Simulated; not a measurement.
# What goes wrong in a band-gap calculation: AlP (F-43m)

How do typical input mistakes show in the output? The test case is AlP (F-43m).

Method: DFT, PBE, plane waves, PAW; PAW set soft_1.

In doubt: too few empty bands were carried (step 5), so the values of those runs are not to be relied on.

## (1) Set-up

It takes space group F-43m (No. 216, cubic). Conventional cell: a = 5.473 Å, b = 5.473 Å, c = 5.473 Å, α = 90.00°, β = 90.00°, γ = 90.00°. Al has 4 P at 2.37 Å nearest. P has 4 Al at 2.37 Å nearest. Farther neighbours are not listed.

The cell and positions are those that the Materials Project relaxed with its own functionals (PBE, PBE+U or r2SCAN), kept fixed.

## (2) The sound run: PBE bands

Levels along a band path, at the cheap level, show where the edges lie and whether the meshes to come will hold them.

input.yaml

```yaml
crystal:
  lattice:
    - [0.0, 2.736483713, 2.736483713]
    - [2.736483713, 0.0, 2.736483713]
    - [2.736483713, 2.736483713, 0.0]
  atoms:
    - { symbol: Al, position: [0.0, 0.0, 0.0] }
    - { symbol: P, position: [0.75, 0.75, 0.75] }
kpoints:
  mp_grid: { grid: [8, 8, 8] }
  band_path:
    path:
      - [[0.0, 0.0, 0.0], [-0.5, -0.5, 0.0], [-0.375, -0.375, 0.25]]
      - [[-0.375, 0.0, 0.375], [0.0, 0.0, 0.0], [0.0, 0.0, 0.5], [-0.5, -0.25, 0.25], [-0.5, -0.5, 0.0]]
    npoints: 10
hamiltonian:
  xc: pbe
  pseudopotentials: { kind: paw, paw: { folder: soft_1 } }
scf:
  occupations: { method: fermi_dirac, width: 0.02 }
  n_extra_bands: 4
output:
  eigenvalues: true
  write_density: true
  write_potential: true
  elf: true
  volumetric_format: npy
```

Started as:

```
$ dft run input.yaml --threads 3 --pin off --max-ram 92160MiB --backend cuda --events-out ev --progress --plain --runs-dir out --devices 1 --max-vram 13GiB
```

Numbers of over 12 decimals in the logs are rounded to 6 here.

Log:

```text
scf.n_extra_bands = 4 over 4 filled bands (N_el = 8.0): the run solves 8 bands
GPUs: using 1 of 1 available (devices: 1).
Engine: dft, x86_64-unknown-linux-gnu
Pseudopotentials: kind: paw
Pseudopotential: Al, paw, valence charge 3, recommended cutoff 420 eV (normal), soft_1/Al.paw
Pseudopotential: P, paw, valence charge 5, recommended cutoff 420 eV (normal), soft_1/P.paw
Functional definition: PBE
  parameter kappa = 0.804
  parameter beta = 0.066725
  exchange = pbe_x(kappa = kappa, mu = beta*pi^2/3)
  correlation = pbe_c(beta = beta)
device memory: the entry about to start is reckoned to put 0.6 GiB on a device that reports 55.6 GiB free (of which the cap on the GPU budget leaves the run 13.0 GiB)
GPU FFT provider: cuFFT
GPU libraries: cuBLAS 13.8.2, cuFFT 12.4.0, cuSOLVER 12.3.4
Crystal: 2 atoms, lattice volume = 40.983 Å³
Basis set: ecut = 420 eV, 821 PW (Γ)
Bands: 8, of which v1, the nominal top of the filled ones, is band 4 counted from 1 (3 counted from 0)
Symmetry: 24 space group operations
Space group: F-43m (ITA 216), of the structure as read, at distance tolerance 3.4e-5 Å
k-points: 29 of 512 (time reversal used)
Non-local potential: Al, projectors of the file, l = 0: 2, l = 1: 2, l = 2: 1
Non-local potential: P, projectors of the file, l = 0: 2, l = 1: 2, l = 2: 1
PAW form: soft (Blöchl's): semilocal exchange-correlation on the pseudo side does not see the compensation charge
PAW one-centre angular grid: Al, 110 points (default); XC on 64 Gauss nodes
PAW one-centre angular grid: P, 110 points (default); XC on 64 Gauss nodes
Initial density: superposition of atomic densities (chi_scale 0.1, normalization cell, long waves kept (reshape's long-wave potential 0.00 eV rms))
Initial wavefunctions: pseudopotential atomic-orbital guess
GPU buffer pool allocated for 19683 grid points (all kernels)
GPU transforms: local potential and band sums: pruned to the plane-wave sphere, on 25×25×25
Functional: x = pbe(κ = 0.804, μ = 0.219515), c = pbe(β = 0.066725)
SCF iter   1: F=—  HF=-1294.714732 eV  |F-HF|=—  |Δ(HF+E_count)|=         —  Δρ=4.44e-2  dr2=1.05e0  ethr=3.10e-3  ⟨swp⟩=6.5  Hψ=2306  notcnv=0
preconditioner: auto → none  [insulator: Δε(μ)=2.162 eV  Ē_g=10.186 eV  σ=0.020 eV  W_gap=1.00  n_scr=8 (ndim 8)  ℏωp=16.4 eV  f_vac=0.000  D(μ)=0.00/eV (n_scr^D=0)  ε∞_Penn≈3.6]
SCF iter   2: F=—  HF=-1294.456700 eV  |F-HF|=—  |Δ(HF+E_count)|=   2.58e-1  Δρ=1.88e-2  dr2=1.02e-1  ethr=3.10e-3  ⟨swp⟩=3.3  Hψ=749  notcnv=0
SCF iter   3: F=—  HF=-1294.442349 eV  |F-HF|=—  |Δ(HF+E_count)|=   1.44e-2  Δρ=6.31e-3  dr2=1.30e-2  ethr=1.27e-3  ⟨swp⟩=1.9  Hψ=317  notcnv=0
SCF iter   4: F=—  HF=-1294.441077 eV  |F-HF|=—  |Δ(HF+E_count)|=   1.27e-3  Δρ=4.62e-4  dr2=7.38e-5  ethr=1.63e-4  ⟨swp⟩=2.8  Hψ=404  notcnv=0
SCF iter   5: F=—  HF=-1294.441093 eV  |F-HF|=—  |Δ(HF+E_count)|=   1.65e-5  Δρ=7.96e-5  dr2=1.43e-6  ethr=9.23e-7  ⟨swp⟩=2.4  Hψ=347  notcnv=0
SCF iter   6: F=-1294.441095 eV  HF=-1294.441095 eV  |F-HF|=1.30e-8  |Δ(HF+E_count)|=   1.30e-6  Δρ=7.39e-6  dr2=3.87e-8  ethr=1.25e-9  ⟨swp⟩=5.2  Hψ=1268  notcnv=0
SCF 1 converged in 6 iterations: F = -1294.441095 eV  dr2 = 3.87e-8
[...]
device memory: the entry about to start is reckoned to put 0.6 GiB on a device that reports 53.0 GiB free (of which the cap on the GPU budget leaves the run 13.0 GiB)
NSCF: frozen V_eff on 62 k-points, pencils in batches of 32, up to order 40
SCF converged after 6 iterations
Free energy (F): -1294.441095 eV
Harris-Foulkes:  -1294.441095 eV  (|F-HF|=1.30e-8)
Internal energy: -1294.441095 eV  (E = F + TS)
E sigma→0 (E₀):  -1294.441095 eV
Fermi energy:    5.762080 eV
--- Per-component energies (eV) ---
  E_band       = 4.337838
  E_kinetic    = 92.003752
  E_local      = -78.912382  (includes V_loc(G=0)·N_el)
  E_nonlocal   = 42.574209
  E_hartree    = 25.214403
  E_xc         = -110.870599
  E_vxc        = -90.489654  (∫ρ·V_xc dr)
  E_paw        = -1027.730537  (= ΣΔE_a)
  E_vpaw       = -11.265131  (= ΣTr[D̂ρ^β])
  E_aug_tail   = -0.000002  (compensation charges beyond the density's cutoff)
  E_ewald      = -236.719938
  E_smearing   = -0.000000  (= −TS)
  E_closure    = -0.000000  (closes the sum)
  Σ components = -1294.441095   (vs F -1294.441095, Δ=0.00e0)
--- Band table (eV; the first three rows and the last of 29) ---
  k-point 0: bands = ["-6.4928", "4.9644", "4.9644", "4.9644", "8.2120", "9.5180", "9.5180", "9.5180"]
  k-point 1: bands = ["-6.3220", "3.7457", "4.8178", "4.8178", "8.6400", "9.7983", "9.7983", "10.0285"]
  k-point 2: bands = ["-5.8417", "1.8077", "4.5262", "4.5262", "8.2677", "10.1024", "10.1024", "11.8548"]
  k-point 28: bands = ["-4.1302", "0.0697", "1.8245", "2.1810", "9.2828", "10.8700", "11.0963", "11.3199"]
```

Run time: 6.3 s. Hardware: 1 × NVIDIA H100 80GB HBM3 (shared by 6 runs) with 3 threads of AMD EPYC 7R13 (Zen 3), shared host; peak memory 0.87 GiB.

The column dr2 measures how far the density is from self-consistency, as an energy; F and HF (Harris–Foulkes) agree once it is small.

Numbers from this step:

- filled bands: 4
- gap: 1.595 eV
- valence top at: Γ
- conduction bottom at: X
- least direct gap: 3.248 eV

The gap is indirect, with the least direct gap 1.65 eV higher.

## (3) Faulty input 1

input.yaml, the sections that differ from step 2:

```yaml
kpoints:
  mp_grid: { grid: [3, 3, 3] }
output:
  eigenvalues: true
# crystal, hamiltonian, scf: as in step 2
```

Log:

```text
[...]
GPUs: using 1 of 1 available (devices: 1).
[...]
concurrent solve slots: 2 of 3 are kept, ahead of what memory takes: no pass of the eigensolver takes more rounds on 2
[...]
GPU FFT provider: cuFFT
GPU libraries: cuBLAS 13.8.2, cuFFT 12.4.0, cuSOLVER 12.3.4
Crystal: 2 atoms, lattice volume = 40.983 Å³
Basis set: ecut = 420 eV, 821 PW (Γ)
Bands: 8, of which v1, the nominal top of the filled ones, is band 4 counted from 1 (3 counted from 0)
Symmetry: 24 space group operations
[...]
k-points: 4 of 27 (time reversal used)
[...]
GPU buffer pool allocated for 19683 grid points (all kernels)
[...]
SCF iter   1: F=—  HF=-1294.414852 eV  |F-HF|=—  |Δ(HF+E_count)|=         —  Δρ=4.82e-2  dr2=1.29e0  ethr=3.10e-3  ⟨swp⟩=6.8  Hψ=317  notcnv=0
[...]
SCF iter   7: F=-1294.067519 eV  HF=-1294.067519 eV  |F-HF|=5.94e-10  |Δ(HF+E_count)|=   4.36e-8  Δρ=1.42e-6  dr2=1.08e-9  ethr=6.33e-10  ⟨swp⟩=1.0  Hψ=92  notcnv=0
SCF 1 converged in 7 iterations: F = -1294.067519 eV  dr2 = 1.08e-9
[...]
SCF converged after 7 iterations
Free energy (F): -1294.067519 eV
[...]
Internal energy: -1294.067519 eV  (E = F + TS)
E sigma→0 (E₀):  -1294.067519 eV
Fermi energy:    6.148985 eV
[...]
--- Band table (eV) ---
[...]
```

Elapsed: 3.8 s, on 1 × NVIDIA H100 80GB HBM3 (shared by 6 runs) with 3 threads; peak memory 0.84 GiB.

It printed:

- Fermi energy: 6.149 eV
- gap: 2.160 eV
- least direct gap: 3.232 eV

What is wrong here?

The run ended normally, though the input holds a fault or crude settings.

The fault: gap read off a coarse mesh, no band path. The gap is then the least over a few points, which may miss the edges; the density is rough too. The gap by band count reads 2.16 eV against 1.60 eV.

## (4) Faulty input 2

input.yaml, the sections that differ from step 3:

```yaml
kpoints:
  mp_grid: { grid: [8, 8, 8] }
scf:
  occupations: { method: fixed }
  n_extra_bands: 4
  mixing_beta: 0.3
# crystal, hamiltonian, output: as in step 3
```

Started as:

```
$ dft run input.yaml --threads 3 --pin off --max-ram 92160MiB --backend cpu --events-out ev --progress --plain --runs-dir out
```

Log:

```text
Error: YAML parse error: error: line 17 column 3: unknown field `mixing_beta`, expected one of max_iter, algorithm, n_extra_bands, self_checks, convergence, lower_state_search, omitted_lower_state_checks, lower_solution_reach, mixing, occupations, eigensolver, initial_density, exx
  --> <input>:17:3
   |
15 |   occupations: { method: fixed }
16 |   n_extra_bands: 4
17 |   mixing_beta: 0.3
   |   ^ unknown field `mixing_beta`, expected one of max_iter, algorithm, n_extra_bands, self_checks, convergence, lower_state_search, omitted_lower_state_checks, lower_solution_reach, mixing, occupations, eigensolver, initial_density, exx
18 | output:
19 |   eigenvalues: true
   |
```

Wall time 0.06 s (3 threads); peak memory 0.028 GiB.

What is wrong here?

The run ended with an error.

The program's message: “Error: YAML parse error: error: line 17 column 3: unknown field `mixing_beta`, expected one of max_iter, algorithm, n_extra_bands, self_checks, convergence, lower_state_search, omitted_lower_state_che …”

The fault: a key or word of another program. The word belongs to another program; here the wavefunction cutoff is basis.ecutwfc, the mesh kpoints.mp_grid and the screened hybrid hse06.

## (5) Faulty input 3

input.yaml, the sections that differ from step 4:

```yaml
kpoints:
  mp_grid: { grid: [8, 8, 8] }
  band_path:
    path:
      - [0.0, 0.0, 0.0]
      - [-0.5, -0.5, 0.0]
      - [-0.375, -0.375, 0.25]
      - [-0.375, 0.0, 0.375]
      - [0.0, 0.0, 0.5]
      - [-0.5, -0.25, 0.25]
    npoints: 1
scf:
  occupations: { method: fermi_dirac, width: 2.5 }
  n_extra_bands: 12
# crystal, hamiltonian, output: as in step 4
```

Started as:

```
$ dft run input.yaml --threads 3 --pin off --max-ram 92160MiB --backend cuda --events-out ev --progress --plain --runs-dir out --devices 1 --max-vram 13GiB
```

Log:

```text
[...]
GPUs: using 1 of 1 available (devices: 1).
[...]
GPU FFT provider: cuFFT
GPU libraries: cuBLAS 13.8.2, cuFFT 12.4.0, cuSOLVER 12.3.4
Crystal: 2 atoms, lattice volume = 40.983 Å³
Basis set: ecut = 420 eV, 821 PW (Γ)
Bands: 16, of which v1, the nominal top of the filled ones, is band 4 counted from 1 (3 counted from 0)
Symmetry: 24 space group operations
[...]
k-points: 29 of 512 (time reversal used)
[...]
GPU buffer pool allocated for 19683 grid points (all kernels)
[...]
SCF iter   1: F=—  HF=-1302.085084 eV  |F-HF|=—  |Δ(HF+E_count)|=         —  Δρ=2.41e-2  dr2=1.97e-1  ethr=3.10e-3  ⟨swp⟩=6.4  Hψ=2976  notcnv=0
[...]
SCF iter   6: F=-1302.045713 eV  HF=-1302.045713 eV  |F-HF|=6.84e-10  |Δ(HF+E_count)|=   8.41e-7  Δρ=6.59e-6  dr2=1.31e-8  ethr=1.25e-9  ⟨swp⟩=5.8  Hψ=2424  notcnv=0
WARN: the bands leave out some 1.466e-3 electrons a cell, over the threshold 1e-3 (by scf.eigensolver.empty_state_threshold): the first level above them, at 22.6809 eV, would hold 2.010e-3 of 2 at k-index 17, k = (0.0000, 0.3750, 0.3750) — raise scf.n_extra_bands (try 28 bands in all)
SCF 1 converged in 6 iterations: F = -1302.045713 eV  dr2 = 1.31e-8
[...]
NSCF: frozen V_eff on 6 k-points
SCF converged after 6 iterations
Free energy (F): -1302.045713 eV
[...]
Internal energy: -1284.520905 eV  (E = F + TS)
E sigma→0 (E₀):  -1293.283309 eV
Entropy (-TS):   -17.524807 eV (-8762.404 meV/atom)
Fermi energy:    5.426973 eV
[...]
--- Band table (eV; the first three rows and the last of 29) ---
  k-point 0: bands = [-6.9319, 4.4553, 4.4553, 4.4553, 7.8247, 9.3477, 9.3477, 9.3477, ... 8 higher]
  k-point 1: bands = [-6.7674, 3.3032, 4.3215, 4.3215, 8.3206, 9.6164, 9.6164, 9.7296, ... 8 higher]
  k-point 2: bands = [-6.3080, 1.4371, 4.0497, 4.0497, 8.0120, 9.9191, 9.9191, 11.4533, ... 8 higher]
  k-point 28: bands = [-4.7260, -0.1966, 1.4784, 1.8656, 8.9995, 10.5396, 10.8422, 11.1506, ... 8 higher]
```

Run time: 3.4 s. Hardware: 1 × NVIDIA H100 80GB HBM3 (shared by 6 runs) with 3 threads; peak memory 0.85 GiB; 3.2 s of CPU time.

It printed:

```
Fermi energy     : 5.427 eV
gap              : 1.963 eV
least direct gap : 3.369 eV
```

What is wrong here?

The run ended normally, though the input holds a fault or crude settings.

The fault: smearing of electronvolts. Such a width moves electrons across the gap and changes the density. The gap by band count reads 1.96 eV against 1.60 eV.

## (6) Faulty input 4

Changes to input.yaml since step 5:

```diff
@@ -23,5 +23,8 @@
 scf:
-  occupations: { method: fermi_dirac, width: 2.5 }
-  n_extra_bands: 12
+  occupations: { method: fermi_dirac, width: 0.02 }
+  n_extra_bands: 4
+  max_iter: 60
 output:
   eigenvalues: true
+basis:
+  ecutwfc: 100
```

Log:

```text
Warning: basis.ecutwfc = 100 eV is below the records' recommended 420 eV, and the density's cutoff is lower with it unless basis.ecutrho_ratio is high enough to keep the records' density cutoff: compare with a run at a higher cutoff
Warning: basis.ecutrho_ratio 4 (ecutrho = 400 eV, dense FFT grid 15×15×15): the grid does not resolve the core-correction charge of P (measure 0.37 e/Å^2.5), Al (0.30); warned from 0.08. The energy and each atom's force then go with where the atoms sit on the grid: [figures from the program's tests cut] If this deck is also warned that a cutoff or its ratio is below what is recommended, mend that before anything belo [...]
[...]
GPUs: using 1 of 1 available (devices: 1).
[...]
GPU FFT provider: cuFFT
GPU libraries: cuBLAS 13.8.2, cuFFT 12.4.0, cuSOLVER 12.3.4
Crystal: 2 atoms, lattice volume = 40.983 Å³
Basis set: ecut = 100 eV, 89 PW (Γ)
Bands: 8, of which v1, the nominal top of the filled ones, is band 4 counted from 1 (3 counted from 0)
Symmetry: 24 space group operations
[...]
k-points: 29 of 512 (time reversal used)
[...]
GPU buffer pool allocated for 3375 grid points (all kernels)
[...]
SCF iter   1: F=—  HF=-1290.872366 eV  |F-HF|=—  |Δ(HF+E_count)|=         —  Δρ=4.87e-2  dr2=9.08e-1  ethr=3.10e-3  ⟨swp⟩=4.2  Hψ=1645  notcnv=0
[...]
SCF iter   6: F=-1290.720673 eV  HF=-1290.720673 eV  |F-HF|=1.74e-9  |Δ(HF+E_count)|=   2.33e-7  Δρ=8.13e-6  dr2=2.53e-8  ethr=1.25e-9  ⟨swp⟩=3.0  Hψ=937  notcnv=0
SCF 1 converged in 6 iterations: F = -1290.720673 eV  dr2 = 2.53e-8
[...]
SCF converged after 6 iterations
Free energy (F): -1290.720673 eV
[...]
Internal energy: -1290.720673 eV  (E = F + TS)
E sigma→0 (E₀):  -1290.720673 eV
Fermi energy:    5.990162 eV
[...]
--- Band table (eV; the first three rows and the last of 29) ---
[...]
```

The job ended after 7.4 s (1 × NVIDIA H100 80GB HBM3 (shared by 6 runs) with 3 threads; peak memory 0.85 GiB).

It printed:

```
Fermi energy     : 5.990 eV
gap              : 1.874 eV
least direct gap : 3.831 eV
```

**Question.** What is wrong here?

The run ended normally, though the input holds a fault or crude settings.

The fault: cutoff far too low. The basis can't hold the pseudo-orbitals, so levels and energy are far off. The gap by band count reads 1.87 eV against 1.60 eV.

## (7) Outcome

| Item | Value |
| --- | --- |
| sound run | gap 1.60 eV |
| gap read off a coarse mesh, no band path | converged, gap 2.16 eV |
| a key or word of another program | refused |
| smearing of electronvolts | converged, gap 1.96 eV |
| cutoff far too low | converged, gap 1.87 eV |

**Reading.** 3 of the 4 faulty inputs ran to the end and printed a gap: a normal exit is no proof of a sound input, and warnings, forces and pressure in the log are worth a look.

[Paths, hosts, dates, memory and timing lines, banners, echoed tables and standing remarks are left out of the program output.]

[Logs are printed without paths, hosts, clocks, repeated set-up lines and the standing remarks that a program may print on its own settings, such as how far it seeks lower states.]

[Runs of the session that timed out or met a known fault of the program may be left out.]

[Cells called generated may have been cut or substituted from an entry of the Crystallography Open Database or the Materials Project.]

[Hosts, paths, dates, database ids (printed as entryN), source tags and the programs' standing remarks are cut or masked in the printed files.]
